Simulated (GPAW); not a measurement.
# A resonance of the O K edge of AgO (C2/c) against bond length

The cell was scaled uniformly, with the atoms at fixed fractional places, and the O K spectrum of atom 3 (2 Ag at 2.04 Å and 2 Ag at 2.36 Å (4-fold, site symmetry 2) at V × 1) was computed each time (GPAW, LDA, excited-electron core hole (neutral cell), 12-atom cell with 5.5 Å between holes, 4×4×4 k points, dipole transitions, Gaussian full width 0.9 eV up to 4 eV, rising linearly to 3.5 eV at 25 eV). One of the maxima over 12 eV that can be followed through the series is drawn at random; its energy counts from each run's own zero, the lowest empty level, and is refined by a parabola through three grid points.

| volume | nearest distance R (Å) | maximum (eV) |
| --- | --- | --- |
| V × 0.91 | 1.978 | 14.87 |
| V × 1 | 2.042 | 14.12 |
| V × 1.03 | 2.062 | ? |
| V × 1.06 | 2.082 | 13.73 |

Question: A scattering resonance should follow E = a + b/R². Fit this to the given rows and predict the maximum at V × 1.03.

With x = 1/R²: 0.25559, 0.23982 and 0.23070 Å⁻², mean 0.24204; the mean of E is 14.240 eV. Σ(x − x̄)(E − Ē) = 0.01459 and Σ(x − x̄)² = 0.0003171, so b = 46.0 eV Å² and a = 14.240 − 46.0 × 0.24204 = 3.11 eV. The line passes the given rows within 0.02 eV. At R = 2.062 Å, x = 0.23519 and E = 13.93 eV. The run gives 13.91 eV: the interpolation misses by +0.02 eV, against a total move of 1.14 eV over the series. The offset a shouldn't be read as the rule's energy origin: the zero itself moves with volume. Over so small a range of R any smooth trend fits this form. The unit cell's mesh shows no gap over 0.35 eV. That is right for a metallic compound; for a small-gap or correlated insulator it would be the fault of the functional or of the assumed magnetic order, and the hole would be screened too well. The holes are only 5.5 Å apart, so the shape is probably not converged with cell size; no larger cell was run here.

Wall times in the study that this comes from, which may hold more runs than are used here (GPAW, LDA, AgO, cutoff 500 eV), all on 2 MPI ranks of Arm Neoverse V2, shared host:

| run | atoms | k-mesh | spectrum's k-mesh | empty bands | core hole | wall time |
| --- | --- | --- | --- | --- | --- | --- |
| SCF | 4 | 8×8×5 | – | – | – | 47 s |
| core-level spectrum | 12 | 3×4×4 | 4×4×4 | 98 | XCH | 6.3 min |
| core-level spectrum | 12 | 3×4×4 | 4×4×4 | 90 | XCH | 5.6 min |
| core-level spectrum | 12 | 3×3×3 | 4×4×4 | 101 | XCH | 5.7 min |
| core-level spectrum | 12 | 3×3×3 | 4×4×4 | 104 | XCH | 5.8 min |

[Hosts, paths, dates, database ids (printed as entryN), source tags and the programs' standing remarks are cut or masked in the printed files.]

[Lists of maxima count a maximum above −3 eV only where it reaches 4 % of the highest in the window and stands out from its surroundings by 2 % of it (1.5 % where it reaches 55 %); shoulders and weaker maxima are passed over, and of the rest the first, up to two pre-edge ones and the few strongest are named.]
